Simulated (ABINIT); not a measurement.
## MgI2: shift of the fundamental gap against temperature, fitted and tested on a withheld row

The database entry behind the starting cell has ideal inner coordinates that were not refined, so it need not match the best structure at ambient conditions.

System: MgI2, 1 Mg and 2 I in the cell, space group P-3m1. Cell as run: a = 4.080, b = 4.080, c = 6.685 Å, angles 90.0, 90.0, 120.0°, 3 atoms. From the study “MgI2: electron–phonon self-energy of the band edges in ABINIT”.

Method: DFT LDA, scalar-relativistic, plane waves, PseudoDojo norm-conserving pseudopotentials (ABINIT 10.8.3). Settings shared by all rows: cutoff 42 Ha, 18×18×12 k-mesh, fixed occupations, 3×3×2 q-mesh, fine mesh 18×18×12, 22 bands, sternheimer 1, zcut 0.01 eV, froehlich correction on. The last refinement of the mesh changed the shift by -47 meV, so the sum is not converged. Without the analytic Fröhlich term at the zone centre the densest mesh gives -77 meV against -117 meV with it. The difference is the size of the analytic term on this mesh. Spin–orbit coupling is left out, which can shift and split bands of the heavier elements. If the crystal is layered, the relaxed spacing and all that follows from it lack the dispersion forces that bind the layers.

Non-adiabatic Allen-Heine-Cardona theory, fixed cell.

Results; the value marked ? is withheld:

| temperature (K) | shift of the fundamental gap (meV) |
| --- | --- |
| 0 | -117 |
| 100 | ? |
| 200 | -187 |
| 300 | -245 |
| 400 | -304 |
| 500 | -365 |
| 600 | -427 |
| 700 | -489 |
| 800 | -551 |

Q: What shift of the fundamental gap should the row at temperature = 100 K hold? Fit a suitable law to the other rows.

**Law.** In a one-oscillator model the gap shift follows the Bose–Einstein number n = 1/(exp(Θ/T) − 1). A scan over Θ on the fitted rows gives the least misfit at Θ = 220 K, and the rest is a straight line in n. In symbols, ΔE = c0 + c1 n, with shift of the fundamental gap in meV.

**Fit.** Least squares on 8 rows: the means are 1.59017 for n and -335.625 for the value; the sums about the means are Sxx = 8.41959 and Sxy = -1154.18. So c1 = Sxy/Sxx = -137.08 and c0 = -335.625 − c1 × 1.59017 = -117.64.

| temperature (K) | n | computed | fit | computed − fit |
| --- | --- | --- | --- | --- |
| 0 | 0 | -117 | -117.6 | 0.6 |
| 200 | 0.49896 | -187 | -186.0 | -1.0 |
| 300 | 0.92421 | -245 | -244.3 | -0.7 |
| 400 | 1.3638 | -304 | -304.6 | 0.6 |
| 500 | 1.8093 | -365 | -365.7 | 0.7 |
| 600 | 2.2578 | -427 | -427.1 | 0.1 |
| 700 | 2.708 | -489 | -488.9 | -0.1 |
| 800 | 3.1593 | -551 | -550.7 | -0.3 |

An adiabatic single oscillator would have c0 = c1/2 = -68.5 meV; the fit has c0 = -118 meV. The two need not agree: several modes take part, and in a polar crystal a non-adiabatic part adds to the shift at all temperatures.

**Prediction.** At temperature = 100 K, n = 0.12461, so the law predicts -134.7 meV. The computed value is -139 meV, 4.3 below the prediction (3.2 % of it). The row lies between fitted rows, so this is an interpolation. The miss is 7.4 times the rms residual of the fit, 0.6.

Wall times in the study that this comes from, which may hold more runs than are used here (ABINIT, LDA, MgI2, 3 atoms, cutoff 42 Ha, q-mesh 3×3×2), all on 4 MPI ranks of Arm Neoverse V2, shared host:

| run | k-mesh | dense mesh | wall time |
| --- | --- | --- | --- |
| phonons and first-order potentials by linear response | 6×6×2 | – | 20 min |
| electron-phonon self-energy | 18×18×12 | 18×18×12 | 11 min |

Each time is that of one step. Some steps read the files of earlier runs, which need not all be listed here.

[Hosts, paths, dates, database ids (printed as entryN), source tags and the programs' standing remarks are cut or masked in the printed files.]
